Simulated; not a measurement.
# N_F in BaMgF4 (Cmc2_1), charge −2, part 2 of 2

Aim: the structure, spin and electronic states of N_F in BaMgF4 (Cmc2_1) with charge −2. The model is a cell of 48 host atoms with 1 F taken out and 1 N put in.

Plane-wave PAW DFT, PBEsol; relaxation and single points of a defect supercell at fixed charge in a uniform background.

So far: Starting point; Relaxing the atoms, PBEsol.

**3. Single point**

Level of this step: plane-wave PAW DFT, PBEsol; single point of a charged defect supercell on the structure relaxed with PBEsol.

This run also reports how far each state near the gap is spread.

Input file qm2.point/input.yaml:

```yaml
crystal:
  checkpoint: "../qm2.relax.run"
  host: checkpoint
total_charge: -2
basis:
  ecutwfc: 420
  xc_grid: 2
hamiltonian:
  xc: pbesol
kpoints:
  mp_grid: { grid: [1, 1, 1], shift: [0.25, 0.25, 0.25] }
scf:
  occupations: { method: fermi_dirac, width: 0.01 }
  max_iter: 80
output:
  forces: true
  eigenvalues: true
  charged_corrections:
    epsilon: [2.39, 2.29, 2.36]
    static_epsilon: [8.3, 18.84, 8.73]
    defect_position: [0.584126, 0.536694, 0.336504]
  eigenstates: { localisation: true }
  populations: true
  band_densities: [{ bands: [v1, v1] }, { bands: [c1, c1] }]
  write_density: true
  write_potential: true
  volumetric_format: npy
  elf: true
checkpoint:
  read: "../qm2.relax.run"
  write: "../qm2.point.run"
  compress: false
  write_wavefunctions: false
  write_every: 100000
```

Started as:

```console
> dft run input.yaml --threads 4 --pin off --max-ram 6594MiB --backend cpu --events-out ev --progress --plain --runs-dir out
```

Numbers of over 12 decimals in the logs are rounded to 6 here.

The program printed:

```text
[...]
crystal.checkpoint: the structure is that of <dir>, a `relax` run, at its step 8: its result, under pbesol at a charge of -2 e; 48 atoms read, 0 with a starting moment; crystal.structure_sha256 for this input is
[...]
Crystal: 48 atoms, lattice volume = 693.949 Å³
Basis set: ecut = 420 eV, 13585 PW (Γ), exchange–correlation on 120×160×108 points (8 copies of the dense FFT grid, shifted against one another)
Bands: 240, of which v1, the nominal top of the filled ones, is band 192 counted from 1 (191 counted from 0)
Symmetry: 1 space group operations
[...]
k-points: 1
[...]
Stability of the state it starts from, as read at its close in the unpolarized treatment: not read negative (Ritz values of 1 − χ₀K, real part plus size of imaginary part, from 1.1 to 1.5, by its mixing steps under no symmetry)
[...]
iter 1 solved again at ethr=4.16e-12 eV; its pass at ethr=3.10e-3 eV (dr2=1.60e-8 eV) is discarded
[...]
SCF iter   2: F=-87457.651928 eV  HF=-87457.651928 eV  |F-HF|=6.97e-9  |Δ(HF+E_count)|=   3.94e-5  Δρ=1.22e-6  dr2=7.10e-9  ethr=4.16e-12  ⟨swp⟩=11.0  Hψ=2058  notcnv=0
SCF 1 converged in 2 iterations: F = -87457.651928 eV  dr2 = 7.10e-9
[...]
SCF converged after 2 iterations
Free energy (F): -87457.651928 eV
[...]
Internal energy: -87457.651928 eV  (E = F + TS)
E sigma→0 (E₀):  -87457.651928 eV
Fermi energy:    9.653050 eV
[...]
--- Forces (eV/Å), atoms counted from 1 ---
  atom   1  Ba     0.00019357    -0.00043738     0.00095346
  atom   2  Ba     0.00102045     0.00170527     0.00101650
  [... 2 atoms left out ...]
  atom   5  F     -0.00030818    -0.00060462    -0.00047374
  [... 3 atoms left out ...]
  atom   9  F      0.00028832     0.00145967     0.00009844
  [... 4 atoms left out ...]
  atom  14  Ba    -0.00056317     0.00216300     0.00068234
  [... 5 atoms left out ...]
  atom  20  F      0.00120242     0.00015050     0.00061811
  [... 4 atoms left out ...]
  atom  25  Ba    -0.00030440    -0.00267174    -0.00380760
  [... 1 atom left out ...]
  atom  27  Mg     0.00076840     0.00169318     0.00034112
  [... 1 atom left out ...]
  atom  29  F     -0.00023335    -0.00051910    -0.00089201
  [... 1 atom left out ...]
  atom  31  F     -0.00014064    -0.00205092    -0.00043755
  [... 6 atoms left out ...]
  atom  38  Ba    -0.00216250     0.00089644     0.00231229
  [... 9 atoms left out ...]
  atom  48  N     -0.00100738    -0.00008732     0.00157550
  max |Σ_I F_I| component: 3.57e-5 eV/Å
[...]
F Makov-Payne    = n/a  (the rows are of the electrons' constant alone; dft place-levels tells what screens the charge)
[...]
--- Band table (eV) ---
[...]
--- Löwdin populations: 48 sites ---
  site symbol       q [e]
     0     Ba      8.2204
     1     Ba      8.2182
  [... 2 atoms left out ...]
     4      F      7.7711
  [... 3 atoms left out ...]
     8      F      7.7751
  [... 4 atoms left out ...]
    13     Ba      8.2272
  [... 5 atoms left out ...]
    19      F      7.7732
  [... 4 atoms left out ...]
    24     Ba      8.2344
  [... 1 atom left out ...]
    26     Mg      8.4596
  [... 1 atom left out ...]
    28      F      7.7783
  [... 1 atom left out ...]
    30      F      7.7746
  [... 6 atoms left out ...]
    37     Ba      8.2262
  [... 9 atoms left out ...]
    47      N      6.8566
  spilling = 0.008404 (of n_electrons = 384.000000)
--- Band densities, each state counted as filled ---
  window                                       electrons  max residual (eV)  cut levels
  bands: [v1, v1]                               2.000000             1.6e-9           0
  bands: [c1, c1]                               2.000000             7.7e-5           0
```

Elapsed: 11 s, on 4 threads of Arm Neoverse V1, shared host; peak memory 1.2 GiB.

States next to the filling edge at the first k-point, on the run's own zero (eigenstates.tsv). The participation number counts the atoms that a state is spread over, of 48; bands count from 0.

```
spin  band  energy (eV)  occupation  participation  largest share on  share
both   186        3.258        2.00           10.5               F29   0.20
both   187        3.336        2.00            5.1               F24   0.39
both   188        3.478        2.00            3.1               F24   0.53
both   189        7.434        2.00            2.0               N48   0.70
both   190        8.091        2.00            1.9               N48   0.71
both   191        8.173        2.00            1.9               N48   0.72
both   192       11.133        0.00           39.7               F17   0.05
both   193       11.642        0.00           28.5               Ba2   0.11
both   194       11.775        0.00           28.8              Ba26   0.09
both   195       11.892        0.00           29.2              Ba13   0.09
both   196       11.977        0.00           26.0              Ba37   0.10
```

Under PBEsol at one point at (¼, ¼, ¼), the highest filled state is spread over 2 of 48 atoms, and the lowest empty one, 2.96 eV above it, is spread over 40 of 48 atoms.

Löwdin populations of the atoms near the centre, and their excess over far atoms of the same element, which can also hold differences between inequivalent host sites (the log counts sites from 0):

```
atom  distance from the centre (Å)  electrons  excess
 N48                          0.17      6.857       -
Mg27                          1.83      8.460   0.088
Ba14                          2.44      8.227   0.009
Ba38                          2.47      8.226   0.008
Ba25                          2.54      8.234   0.016
 F31                          2.90      7.775  -0.003
  F9                          2.93      7.775  -0.002
 F29                          3.09      7.778   0.001
```

Smooth density of the highest filled band in the ab plane at fractional z = 0.327, through the centre, with atoms of Ba and F and N within 0.45 Å of it.

Ten steps, logarithmic in the rise over the least value, from '_' (0.00 × 1e-1 Å⁻³) to '@' (9.54 × 1e-1 Å⁻³), each cell a mean:
```
______________________________________________
______________________________________________
______________________________________________
______________________________________________
______________________________________....____
__________..::::..__________________..::::::..
________..::--::......__________....__::--::..
________..::::....::::____....__..::..........
____________..::::....::------::....::::..____
____________..::....==**##**##**++--......____
________________..--++%%@@@@@@%%**==::________
________________..--++##%%**%%##**==::..______
________________..::--====--======--..________
__________________..::::::....::::..__________
______________________________________________
______________________________________________
______________________________________________
______________________________________________
______________________________________________
______________________________________________
______________________________________________
______________________________________________
______________________________________________
______________________________________________
```
Columns run along a (8.2 Å), rows up along b (11.6 Å). Atoms in or near the plane, at fractional coordinates: Ba at (0.33, 0.18), F at (0.09, 0.04), Ba at (0.34, 0.67), F at (0.07, 0.54), Ba at (0.82, 0.17), F at (0.60, 0.29), F at (0.57, 0.05), Ba at (0.82, 0.67), N at (0.59, 0.55).

Smooth density of the lowest empty band in the ab plane at fractional z = 0.327, through the centre, with atoms of Ba and F and N within 0.45 Å of it.

Values in units of 1e-2 Å⁻³, 13 rows by 16 columns, each cell a mean:
```
0.1 0.1 0.2 0.4 0.5 0.4 0.4 0.3 0.1 0.1 0.2 0.3 0.3 0.2 0.2 0.2
0.1 0.1 0.1 0.3 0.4 0.3 0.3 0.3 0.1 0.1 0.1 0.2 0.3 0.3 0.3 0.2
0.1 0.3 0.1 0.1 0.2 0.2 0.2 0.1 0.1 0.2 0.0 0.1 0.2 0.2 0.1 0.1
0.0 0.0 0.0 0.1 0.2 0.2 0.3 0.1 0.0 0.0 0.0 0.1 0.2 0.2 0.4 0.1
0.0 0.0 0.0 0.1 0.3 0.1 0.3 0.2 0.0 0.0 0.0 0.3 0.4 0.2 0.3 0.1
0.0 0.3 0.1 0.0 0.1 0.1 0.1 0.1 0.5 0.7 0.3 0.1 0.1 0.1 0.1 0.1
0.1 0.3 0.1 0.2 0.2 0.2 0.1 0.0 0.3 0.7 0.2 0.0 0.1 0.2 0.2 0.1
0.2 0.1 0.2 0.3 0.3 0.3 0.2 0.1 0.0 0.0 0.0 0.1 0.1 0.2 0.2 0.2
0.1 0.1 0.1 0.2 0.4 0.4 0.4 0.2 0.1 0.1 0.0 0.1 0.2 0.2 0.2 0.1
0.0 0.1 0.0 0.1 0.2 0.3 0.3 0.1 0.1 0.2 0.0 0.0 0.1 0.1 0.1 0.0
0.0 0.1 0.0 0.3 0.6 0.4 0.6 0.3 0.0 0.0 0.0 0.0 0.1 0.2 0.5 0.1
0.0 0.1 0.1 0.1 0.3 0.4 0.3 0.1 0.0 0.2 0.1 0.0 0.1 0.2 0.2 0.1
0.2 2.1 0.8 0.1 0.4 0.4 0.3 0.1 0.3 1.1 0.2 0.1 0.1 0.1 0.2 0.1
```
Columns run along a (8.2 Å), rows up along b (11.6 Å). Atoms in or near the plane, at fractional coordinates: Ba at (0.33, 0.18), F at (0.09, 0.04), Ba at (0.34, 0.67), F at (0.07, 0.54), Ba at (0.82, 0.17), F at (0.60, 0.29), F at (0.57, 0.05), Ba at (0.82, 0.67), N at (0.59, 0.55).

Electrostatic potential energy in the ab plane at fractional z = 0.327, through the centre, with atoms of Ba and F and N within 0.45 Å of it. With pseudopotentials it is smooth inside the atoms' cores, unlike the true potential.

Ten even steps from '0' (-35 eV) to '9' (12 eV), each cell a mean:
```
98899999999999999999999
98899999999998899999999
98889999999988899999999
86579999999974699999999
84379999999985699988999
98899876678999998755689
99998631125899986311258
99998410003799984100037
99998510014799985200147
86689753347874688643578
50049988889820069988899
72159999999952389999999
98899999999998999999999
99999999999999999999999
98899999999998899999999
96689999999987799999999
83369988889951279999999
98788754457873488766688
99997410025899987421247
89987300004799985200026
89998520125899986300137
86578865568863588643468
60028998899710179888889
71039999999842489999999
```
Columns run along a (8.2 Å; values clipped at the 3rd and 97th percentile), rows up along b (11.6 Å). Atoms in or near the plane, at fractional coordinates: Ba at (0.33, 0.18), F at (0.09, 0.04), Ba at (0.34, 0.67), F at (0.07, 0.54), Ba at (0.82, 0.17), F at (0.60, 0.29), F at (0.57, 0.05), Ba at (0.82, 0.67), N at (0.59, 0.55).

**4. Outcome**

| Property | Result |
| --- | --- |
| charge | −2 |
| total moment | none, the run has no spin polarisation |
| energy gained in the first finished relaxation of this state as set up | 2.83 eV, from the randomly displaced start |
| largest displacement from the ideal sites | 0.46 Å |
| neighbours of N48 | Mg 1.98, Ba 2.42, Ba 2.43, Ba 2.45, F 2.96, F 3.09, F 3.11, F 3.11 Å |
| move of N48 off its site | 0.17 Å |
| highest filled state at the first k-point | spread over 2 of 48 atoms |
| lowest empty state at the first k-point | 2.96 eV above it, spread over 40 of 48 atoms |

In words: At charge −2 the cell relaxes by 2.83 eV from its start (a figure that depends in part on that start) in its first finished relaxation; after the last one (PBEsol) atoms stand up to 0.46 Å from the ideal sites; at the first k-point the highest filled state is spread over 2 of 48 atoms and the lowest empty one lies 2.96 eV above it. The energy fell by 2.832 eV from the randomly displaced start; against the sites as typed, Ba25 ends farthest off, by 0.46 Å, once the mean shift is taken out. Atoms in the farther half of the cell moved by 0.11 Å (median): the host may distort by itself, the coarse k-points may move its atoms, or the cell is too small for the defect's strain, so these moves and energies may not be those of an isolated defect. What this leaves open: one k-point off the zone centre stands for the whole zone; the images are only 7.6 Å apart; PBEsol makes the gap too small and tends to spread out bound carriers; spin–orbit coupling, which can matter with heavy atoms, is left out.

[Logs are printed without paths, hosts, clocks, repeated set-up lines and the standing remarks that a program may print on its own settings, such as how far it seeks lower states.]

[Hosts, paths, dates, database ids (printed as entryN), source tags and the programs' standing remarks are cut or masked in the printed files.]

[A defect's name tells the site on which it was built; relaxed atoms can leave that site.]

[For some hosts the program warned that the k-mesh of the response run may be too coarse for force constants and the static dielectric constant; such warnings are not shown here.]
